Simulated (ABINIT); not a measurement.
# MgO (P6_3/mmc): a self-consistent loop beyond G0W0, cycle by cycle

How far does self-consistency move the gap of MgO (P6_3/mmc)?

Main program and level: ABINIT 10.8.3; LDA and many-body steps on it, plane waves.

Report form: the programs' logs are mostly left out.

## (1) Set-up

Symmetry: P6_3/mmc, No. 194, hexagonal system. The conventional cell has a = 3.486 Å, b = 3.486 Å, c = 4.178 Å, α = 90.00°, β = 90.00°, γ = 120.00°. Mg has 5 O at 2.01 to 2.09 Å nearest. O has 5 Mg at 2.01 to 2.09 Å nearest. Farther neighbours and most contacts between anions are not listed.

The cell and positions are those that the Materials Project relaxed with its own functionals (PBE, PBE+U or r2SCAN), kept fixed. This is not the form that MgO usually takes at ambient conditions.

## (2) Empty states on the mesh, 3×3×4 mesh, 235 bands

This step: ABINIT 10.8.3; DFT, LDA, plane waves, norm-conserving pseudopotentials.

The sums over transitions need many empty states on a uniform mesh; this step solves for them.

The input, run.abi:

```
acell 3*1.0 Angstrom
rprim 
  3.486377862706 0.000000000024 0.000000000000
  -1.743188931373 3.019291796283 0.000000000000
  0.000000000000 0.000000000000 4.178041220000
ntypat 2
znucl 12 8
natom 4
typat 1 1 2 2
xred 
  0.666666666667 0.333333333333 0.750000000000
  0.333333333333 0.666666666667 0.250000000000
  0.666666666667 0.333333333333 0.250000000000
  0.333333333333 0.666666666667 0.750000000000
pp_dirpath "pseudos"
pseudos "Mg.upf, O.upf"
ecut 38
ngkpt 3 3 4
nshiftk 1
shiftk 0 0 0
kptopt 1
chksymbreak 0
irdden 1
istwfk *1
nband 235
prtvol 0
optdriver 6
gwr_task "HDIAGO"
paral_kgb 0
occopt 1
indata_prefix "in"
outdata_prefix "out"
tmpdata_prefix "tmp"
```

Started as:

```bash
OMP_NUM_THREADS=1 mpirun -n 8 abinit run.abi > log
```

Wall time 51 s (8 MPI ranks of Arm Neoverse V2, shared host); peak memory 5.2 GiB.

Numbers from this step:

```
gap                                                           : 3.366 eV
k of the valence top                                          : 0, 0, 0
k of the conduction bottom                                    : 0, 0, 0
least direct gap                                              : 3.366 eV
k points computed                                             : 9
lowest point of the top converged band, above the valence top : 148.5570 eV
```

On this mesh the gap is 3.366 eV.

The density comes from a self-consistent run that is not shown.

## (3) Screening, 3×3×4 mesh, 227 bands, screening to 244.9 eV

The RPA dielectric matrix is built and inverted for each q.

This step: RPA screening on LDA, plane waves, norm-conserving pseudopotentials.

Changes to run.abi since step 2:

```diff
@@ -22,10 +22,11 @@
 chksymbreak 0
-irdden 1
 istwfk *1
-nband 235
-prtvol 0
-optdriver 6
-gwr_task "HDIAGO"
-paral_kgb 0
 occopt 1
+irdwfk 1
+optdriver 3
+nband 227
+ecuteps 9
+inclvkb 2
+awtr 1
+symchi 1
 indata_prefix "in"
```

Wall time 46 s (8 MPI ranks); peak memory 1.8 GiB.

Numbers from this step:

| Property | Result |
| --- | --- |
| ε∞ with local fields, on this mesh, along the program's q direction | 2.993 |
| the same without local fields | 3.240 |
| plasma frequency | 31.67 eV |
| plane waves in the screening matrix | 377 |

Local fields lower ε∞ by 8 %. On a Γ-centred mesh this coarse the value itself is usually too large, while a short band sum pulls it down.

## (4) G0W0

The self-energy is evaluated for the states that the input lists, and the levels follow from it, in one-shot runs by the linearised quasiparticle equation.

This step: G0W0 on LDA, plane waves, norm-conserving pseudopotentials.

Changes to run.abi since step 3:

```diff
@@ -25,8 +25,17 @@
 irdwfk 1
-optdriver 3
+optdriver 4
 nband 227
+gwcalctyp 0
+ecutsigx 38
+symsigma 1
+nkptgw 2
+kptgw 
+  0.0000000000 0.0000000000 0.0000000000
+  0.0000000000 0.0000000000 0.5000000000
+bdgw 
+  14 18
+  13 18
 ecuteps 9
-inclvkb 2
-awtr 1
-symchi 1
+irdscr 1
+ppmodel 1
 indata_prefix "in"
```

Elapsed: 18 s, on 8 MPI ranks; peak memory 2 GiB; 2.4 min of CPU time.

This step gave:

```yaml
g0w0_gap_on_the_points_computed: 5.78 eV
starting_gap_on_the_mesh: 3.366 eV
k_of_the_valence_top: 0, 0, 0
k_of_the_conduction_bottom: 0, 0, 0
z_at_the_valence_top: 0.799
z_at_the_conduction_bottom: 0.857
least_direct_g0w0_gap_on_the_computed_points: 5.78 eV
```

The gap on the mesh goes from 3.37 eV to 5.78 eV, a correction of +2.41 eV.

## (5) evGW0, cycle 1

This step: evGW0 on LDA, plane waves, norm-conserving pseudopotentials.

Changes to run.abi since step 4:

```diff
@@ -27,12 +27,26 @@
 nband 227
-gwcalctyp 0
+gwcalctyp 10
 ecutsigx 38
 symsigma 1
-nkptgw 2
+nkptgw 9
 kptgw 
   0.0000000000 0.0000000000 0.0000000000
+  0.3333333333 0.0000000000 0.0000000000
+  0.3333333333 0.3333333333 0.0000000000
+  0.0000000000 0.0000000000 0.2500000000
+  0.3333333333 0.0000000000 0.2500000000
+  0.3333333333 0.3333333333 0.2500000000
   0.0000000000 0.0000000000 0.5000000000
+  0.3333333333 0.0000000000 0.5000000000
+  0.3333333333 0.3333333333 0.5000000000
 bdgw 
-  14 18
-  13 18
+  11 32
+  11 32
+  11 32
+  11 32
+  11 32
+  11 32
+  11 32
+  11 32
+  11 32
 ecuteps 9
```

Wall time 7.8 min (8 MPI ranks); peak memory 3.4 GiB.

Numbers from this step:

```yaml
quasiparticle_gap_on_the_mesh: 6.291 eV
gap_of_the_density_functional_on_the_mesh: 3.366 eV
k_of_the_valence_top: 0, 0, 0
k_of_the_conduction_bottom: 0, 0, 0
z_at_the_valence_top: 0.799
z_at_the_conduction_bottom: 0.857
least_direct_quasiparticle_gap_on_the_computed_points: 6.291 eV
```

Against G0W0 in ABINIT (3×3×4 mesh, 227 bands, screening to 244.9 eV, Godby-Needs plasmon pole), the gap moves by +0.511 eV. This first cycle still uses the starting levels; it takes the full correction, at all points of the mesh, and its linearised value is 5.780 eV.

## (6) evGW0, cycle 2

The corrected levels of the last cycle go back in.

Changes to run.abi since step 5:

```diff
@@ -54,2 +54,3 @@
 ppmodel 1
+irdqps 1
 indata_prefix "in"
```

The job ended after 7.9 min (8 MPI ranks; peak memory 3.4 GiB).

This step gave:

```
quasiparticle gap on the mesh                         : 6.152 eV
gap of the density functional on the mesh             : 3.366 eV
k of the valence top                                  : 0, 0, 0
k of the conduction bottom                            : 0, 0, 0
least direct quasiparticle gap on the computed points : 6.152 eV
```

Against the cycle before, the gap moves by −0.139 eV.

## (7) evGW0, cycle 3

run.abi is that of step 6.

The job ended after 7.7 min (8 MPI ranks; peak memory 3.4 GiB).

This step gave:

```yaml
quasiparticle_gap_on_the_mesh: 6.154 eV
gap_of_the_density_functional_on_the_mesh: 3.366 eV
k_of_the_valence_top: 0, 0, 0
k_of_the_conduction_bottom: 0, 0, 0
least_direct_quasiparticle_gap_on_the_computed_points: 6.154 eV
```

Against the cycle before, the gap moves by +0.002 eV.

## (8) Screening, 3×3×4 mesh, 227 bands, screening to 244.9 eV

This step: RPA screening on LDA, plane waves, norm-conserving pseudopotentials.

The input, run.abi:

```
acell 3*1.0 Angstrom
rprim 
  3.486377862706 0.000000000024 0.000000000000
  -1.743188931373 3.019291796283 0.000000000000
  0.000000000000 0.000000000000 4.178041220000
ntypat 2
znucl 12 8
natom 4
typat 1 1 2 2
xred 
  0.666666666667 0.333333333333 0.750000000000
  0.333333333333 0.666666666667 0.250000000000
  0.666666666667 0.333333333333 0.250000000000
  0.333333333333 0.666666666667 0.750000000000
pp_dirpath "pseudos"
pseudos "Mg.upf, O.upf"
ecut 38
ngkpt 3 3 4
nshiftk 1
shiftk 0 0 0
kptopt 1
chksymbreak 0
istwfk *1
occopt 1
irdwfk 1
optdriver 3
nband 227
ecuteps 9
inclvkb 2
awtr 1
symchi 1
gwcalctyp 10
mbpt_sciss 3.131 eV
nqptdm 1
qptdm 
  0 0 0
indata_prefix "in"
outdata_prefix "out"
tmpdata_prefix "tmp"
```

Elapsed: 8.4 s, on 8 MPI ranks; peak memory 1.6 GiB.

Numbers from this step:

```
ε∞ with local fields, on this mesh, along the program's q direction : 2.524
the same without local fields                                       : 2.693
plasma frequency                                                    : 31.67 eV
plane waves in the screening matrix                                 : 377
```

This screening uses the functional's bands under a rigid shift, the mean opening of the cycle before.

## (9) Screening, 3×3×4 mesh, 227 bands, screening to 244.9 eV

This step: RPA screening on LDA from quasiparticle energies, plane waves, norm-conserving pseudopotentials.

Changes to run.abi since step 8:

```diff
@@ -31,7 +31,14 @@
 symchi 1
+irdqps 1
 gwcalctyp 10
-mbpt_sciss 3.131 eV
-nqptdm 1
+nqptdm 8
 qptdm 
-  0 0 0
+  0.3333333333 0.0000000000 0.0000000000
+  0.3333333333 0.3333333333 0.0000000000
+  0.0000000000 0.0000000000 0.2500000000
+  0.3333333333 0.0000000000 0.2500000000
+  0.3333333333 0.3333333333 0.2500000000
+  0.0000000000 0.0000000000 0.5000000000
+  0.3333333333 0.0000000000 0.5000000000
+  0.3333333333 0.3333333333 0.5000000000
 indata_prefix "in"
```

The input, mrgscr.stdin:

```
2
merged
q0_SCR
out_SCR
1
```

Started as:

```bash
OMP_NUM_THREADS=1 mpirun -n 8 abinit run.abi > log; mrgscr < mrgscr.stdin
```

The job ended after 33 s (8 MPI ranks; peak memory 1.7 GiB; 4.4 min of CPU time).

This step gave:

| Property | Result |
| --- | --- |
| plasma frequency | 31.67 eV |
| plane waves in the screening matrix | 377 |

This screening reads the quasiparticle levels of the cycle before.

## (10) evGW, cycle 1

This step: evGW on LDA, plane waves, norm-conserving pseudopotentials.

Changes to run.abi since step 9:

```diff
@@ -25,12 +25,10 @@
 irdwfk 1
-optdriver 3
+optdriver 4
 nband 227
-ecuteps 9
-inclvkb 2
-awtr 1
-symchi 1
-irdqps 1
 gwcalctyp 10
-nqptdm 8
-qptdm 
+ecutsigx 38
+symsigma 1
+nkptgw 9
+kptgw 
+  0.0000000000 0.0000000000 0.0000000000
   0.3333333333 0.0000000000 0.0000000000
@@ -43,2 +41,16 @@
   0.3333333333 0.3333333333 0.5000000000
+bdgw 
+  11 32
+  11 32
+  11 32
+  11 32
+  11 32
+  11 32
+  11 32
+  11 32
+  11 32
+ecuteps 9
+irdscr 1
+ppmodel 1
+irdqps 1
 indata_prefix "in"
```

Started as:

```bash
OMP_NUM_THREADS=1 mpirun -n 8 abinit run.abi > log
```

Elapsed: 7.8 min, on 8 MPI ranks; peak memory 3.4 GiB; 62 min of CPU time.

Numbers from this step:

```
quasiparticle gap on the mesh                         : 6.816 eV
gap of the density functional on the mesh             : 3.366 eV
k of the valence top                                  : 0, 0, 0
k of the conduction bottom                            : 0, 0, 0
least direct quasiparticle gap on the computed points : 6.816 eV
```

Against G0W0 in ABINIT (3×3×4 mesh, 227 bands, screening to 244.9 eV, Godby-Needs plasmon pole), the gap moves by +1.036 eV.

## (11) Screening, 3×3×4 mesh, 227 bands, screening to 244.9 eV

This step: RPA screening on LDA, plane waves, norm-conserving pseudopotentials.

The input, run.abi:

```
acell 3*1.0 Angstrom
rprim 
  3.486377862706 0.000000000024 0.000000000000
  -1.743188931373 3.019291796283 0.000000000000
  0.000000000000 0.000000000000 4.178041220000
ntypat 2
znucl 12 8
natom 4
typat 1 1 2 2
xred 
  0.666666666667 0.333333333333 0.750000000000
  0.333333333333 0.666666666667 0.250000000000
  0.666666666667 0.333333333333 0.250000000000
  0.333333333333 0.666666666667 0.750000000000
pp_dirpath "pseudos"
pseudos "Mg.upf, O.upf"
ecut 38
ngkpt 3 3 4
nshiftk 1
shiftk 0 0 0
kptopt 1
chksymbreak 0
istwfk *1
occopt 1
irdwfk 1
optdriver 3
nband 227
ecuteps 9
inclvkb 2
awtr 1
symchi 1
gwcalctyp 10
mbpt_sciss 3.842 eV
nqptdm 1
qptdm 
  0 0 0
indata_prefix "in"
outdata_prefix "out"
tmpdata_prefix "tmp"
```

It took 8.4 s on 8 MPI ranks; peak memory 1.5 GiB.

Numbers from this step:

```
ε∞ with local fields, on this mesh, along the program's q direction : 2.451
the same without local fields                                       : 2.609
plasma frequency                                                    : 31.67 eV
plane waves in the screening matrix                                 : 377
```

This screening uses the functional's bands under a rigid shift, the mean opening of the cycle before.

## (12) Screening, 3×3×4 mesh, 227 bands, screening to 244.9 eV

This step: RPA screening on LDA from quasiparticle energies, plane waves, norm-conserving pseudopotentials.

Changes to run.abi since step 11:

```diff
@@ -31,7 +31,14 @@
 symchi 1
+irdqps 1
 gwcalctyp 10
-mbpt_sciss 3.842 eV
-nqptdm 1
+nqptdm 8
 qptdm 
-  0 0 0
+  0.3333333333 0.0000000000 0.0000000000
+  0.3333333333 0.3333333333 0.0000000000
+  0.0000000000 0.0000000000 0.2500000000
+  0.3333333333 0.0000000000 0.2500000000
+  0.3333333333 0.3333333333 0.2500000000
+  0.0000000000 0.0000000000 0.5000000000
+  0.3333333333 0.0000000000 0.5000000000
+  0.3333333333 0.3333333333 0.5000000000
 indata_prefix "in"
```

mrgscr.stdin is that of step 9.

Started as:

```bash
OMP_NUM_THREADS=1 mpirun -n 8 abinit run.abi > log; mrgscr < mrgscr.stdin
```

The job ended after 34 s (8 MPI ranks; peak memory 1.7 GiB).

This step gave:

| Property | Result |
| --- | --- |
| plasma frequency | 31.67 eV |
| plane waves in the screening matrix | 377 |

This screening reads the quasiparticle levels of the cycle before.

## (13) evGW, cycle 2

This step: evGW on LDA, plane waves, norm-conserving pseudopotentials.

Changes to run.abi since step 12:

```diff
@@ -25,12 +25,10 @@
 irdwfk 1
-optdriver 3
+optdriver 4
 nband 227
-ecuteps 9
-inclvkb 2
-awtr 1
-symchi 1
-irdqps 1
 gwcalctyp 10
-nqptdm 8
-qptdm 
+ecutsigx 38
+symsigma 1
+nkptgw 9
+kptgw 
+  0.0000000000 0.0000000000 0.0000000000
   0.3333333333 0.0000000000 0.0000000000
@@ -43,2 +41,16 @@
   0.3333333333 0.3333333333 0.5000000000
+bdgw 
+  11 32
+  11 32
+  11 32
+  11 32
+  11 32
+  11 32
+  11 32
+  11 32
+  11 32
+ecuteps 9
+irdscr 1
+ppmodel 1
+irdqps 1
 indata_prefix "in"
```

Started as:

```bash
OMP_NUM_THREADS=1 mpirun -n 8 abinit run.abi > log
```

Run time: 7.7 min. Hardware: 8 MPI ranks; peak memory 3.4 GiB.

This step gave:

* quasiparticle gap on the mesh: 6.909 eV
* gap of the density functional on the mesh: 3.366 eV
* k of the valence top: 0, 0, 0
* k of the conduction bottom: 0, 0, 0
* least direct quasiparticle gap on the computed points: 6.909 eV

Against the cycle before, the gap moves by +0.093 eV.

## (14) Screening, 3×3×4 mesh, 227 bands, screening to 244.9 eV

This step: RPA screening on LDA, plane waves, norm-conserving pseudopotentials.

The input, run.abi:

```
acell 3*1.0 Angstrom
rprim 
  3.486377862706 0.000000000024 0.000000000000
  -1.743188931373 3.019291796283 0.000000000000
  0.000000000000 0.000000000000 4.178041220000
ntypat 2
znucl 12 8
natom 4
typat 1 1 2 2
xred 
  0.666666666667 0.333333333333 0.750000000000
  0.333333333333 0.666666666667 0.250000000000
  0.666666666667 0.333333333333 0.250000000000
  0.333333333333 0.666666666667 0.750000000000
pp_dirpath "pseudos"
pseudos "Mg.upf, O.upf"
ecut 38
ngkpt 3 3 4
nshiftk 1
shiftk 0 0 0
kptopt 1
chksymbreak 0
istwfk *1
occopt 1
irdwfk 1
optdriver 3
nband 227
ecuteps 9
inclvkb 2
awtr 1
symchi 1
gwcalctyp 10
mbpt_sciss 3.939 eV
nqptdm 1
qptdm 
  0 0 0
indata_prefix "in"
outdata_prefix "out"
tmpdata_prefix "tmp"
```

It took 8.3 s on 8 MPI ranks; peak memory 1.6 GiB.

This step gave:

```yaml
eps_infinity_with_local_fields_on_this_mesh_along_the_program_s_q_direction: 2.442
the_same_without_local_fields: 2.598
plasma_frequency: 31.67 eV
plane_waves_in_the_screening_matrix: 377
```

This screening uses the functional's bands under a rigid shift, the mean opening of the cycle before.

## (15) Screening, 3×3×4 mesh, 227 bands, screening to 244.9 eV

This step: RPA screening on LDA from quasiparticle energies, plane waves, norm-conserving pseudopotentials.

Changes to run.abi since step 14:

```diff
@@ -31,7 +31,14 @@
 symchi 1
+irdqps 1
 gwcalctyp 10
-mbpt_sciss 3.939 eV
-nqptdm 1
+nqptdm 8
 qptdm 
-  0 0 0
+  0.3333333333 0.0000000000 0.0000000000
+  0.3333333333 0.3333333333 0.0000000000
+  0.0000000000 0.0000000000 0.2500000000
+  0.3333333333 0.0000000000 0.2500000000
+  0.3333333333 0.3333333333 0.2500000000
+  0.0000000000 0.0000000000 0.5000000000
+  0.3333333333 0.0000000000 0.5000000000
+  0.3333333333 0.3333333333 0.5000000000
 indata_prefix "in"
```

mrgscr.stdin is that of step 12.

Started as:

```bash
OMP_NUM_THREADS=1 mpirun -n 8 abinit run.abi > log; mrgscr < mrgscr.stdin
```

Elapsed: 34 s, on 8 MPI ranks; peak memory 1.7 GiB; 4.5 min of CPU time.

Numbers from this step:

```yaml
plasma_frequency: 31.67 eV
plane_waves_in_the_screening_matrix: 377
```

This screening reads the quasiparticle levels of the cycle before.

## (16) evGW, cycle 3

This step: evGW on LDA, plane waves, norm-conserving pseudopotentials.

Changes to run.abi since step 15:

```diff
@@ -25,12 +25,10 @@
 irdwfk 1
-optdriver 3
+optdriver 4
 nband 227
-ecuteps 9
-inclvkb 2
-awtr 1
-symchi 1
-irdqps 1
 gwcalctyp 10
-nqptdm 8
-qptdm 
+ecutsigx 38
+symsigma 1
+nkptgw 9
+kptgw 
+  0.0000000000 0.0000000000 0.0000000000
   0.3333333333 0.0000000000 0.0000000000
@@ -43,2 +41,16 @@
   0.3333333333 0.3333333333 0.5000000000
+bdgw 
+  11 32
+  11 32
+  11 32
+  11 32
+  11 32
+  11 32
+  11 32
+  11 32
+  11 32
+ecuteps 9
+irdscr 1
+ppmodel 1
+irdqps 1
 indata_prefix "in"
```

Started as:

```bash
OMP_NUM_THREADS=1 mpirun -n 8 abinit run.abi > log
```

Elapsed: 7.7 min, on 8 MPI ranks; peak memory 3.4 GiB; 62 min of CPU time.

Numbers from this step:

```
quasiparticle gap on the mesh                         : 6.921 eV
gap of the density functional on the mesh             : 3.366 eV
k of the valence top                                  : 0, 0, 0
k of the conduction bottom                            : 0, 0, 0
least direct quasiparticle gap on the computed points : 6.921 eV
```

Against the cycle before, the gap moves by +0.012 eV.

## (17) The runs together

Times are wall times on 8 MPI ranks of Arm Neoverse V2, shared host, good to a factor of about two. A run's time includes the screening step that it read.

| run | mesh | bands | screening cutoff (eV) | DFT gap (eV) | gap on the mesh (eV) | direct (eV) | ε∞ used | time |
| --- | --- | --- | --- | --- | --- | --- | --- | --- |
| G0W0 | 3×3×4 | 227 | 244.9 | 3.366 | 5.780 | 5.780 | 2.99 | 64 s |
| evGW0, cycle 1 | 3×3×4 | 227 | 244.9 | 3.366 | 6.291 | 6.291 | 2.99 | 8.6 min |
| evGW0, cycle 2 | 3×3×4 | 227 | 244.9 | 3.366 | 6.152 | 6.152 | 2.99 | 8.6 min |
| evGW0, cycle 3 | 3×3×4 | 227 | 244.9 | 3.366 | 6.154 | 6.154 | 2.99 | 8.5 min |
| evGW, cycle 1 | 3×3×4 | 227 | 244.9 | 3.366 | 6.816 | 6.816 | 2.52 | 8.5 min |
| evGW, cycle 2 | 3×3×4 | 227 | 244.9 | 3.366 | 6.909 | 6.909 | 2.45 | 8.4 min |
| evGW, cycle 3 | 3×3×4 | 227 | 244.9 | 3.366 | 6.921 | 6.921 | 2.44 | 8.4 min |

## (18) Results

```json
{"G0W0": "5.780 eV", "evGW0, cycle 1": "6.291 eV", "evGW0, cycle 2": "6.152 eV", "evGW0, cycle 3": "6.154 eV", "evGW, cycle 1": "6.816 eV", "evGW, cycle 2": "6.909 eV", "evGW, cycle 3": "6.921 eV", "known limits": "not at the basis limit; coarse k mesh"}
```

**Reading.** Only the bands that the input lists are updated; the others, empty or deep, keep the functional's energies or take a rigid shift. The evGW loop starts from the last levels of evGW0, so its cycles and time come on top of those. evGW0 ends at 6.15 eV, +0.37 eV from G0W0, after 3 cycles that took 23 min beside the first screening; the last moved the gap by 0.002 eV. evGW ends at 6.92 eV, +1.14 eV from G0W0, after 3 cycles that took 25 min beside the first screening; the last moved the gap by 0.012 eV. The first cycle of evGW0 takes the full correction, without the factor Z, so it overshoots the one-shot value. Bands and cutoff are finite, so the gap is not at the basis limit. The miss can reach some tenths of an eV and take either sign; the mesh is an error of its own. The 3×3×4 mesh is coarse for this cell, which bears on the long-range parts of exchange and screening. In the updated screening the q = 0 part is built from Kohn-Sham bands under a rigid shift, the other q from the quasiparticle levels.

[Paths, hosts, dates, memory and timing lines, banners, echoed tables and standing remarks are left out of the program output.]

[Logs are printed without paths, hosts, clocks, repeated set-up lines and the standing remarks that a program may print on its own settings, such as how far it seeks lower states.]

[Runs of the session that timed out or met a known fault of the program may be left out.]

[Hosts, paths, dates, database ids (printed as entryN), source tags and the programs' standing remarks are cut or masked in the printed files.]

[G0W0 gaps are taken among the corrected bands and points alone; a level outside them can change the order at an edge.]

[Where the unnamed code stands beside ABINIT at settings called matched, ABINIT's density can come from a denser mesh and the files from another edition; pairs whose starting gaps differed by over 0.03 eV were left out, so agreement reads better than it is.]
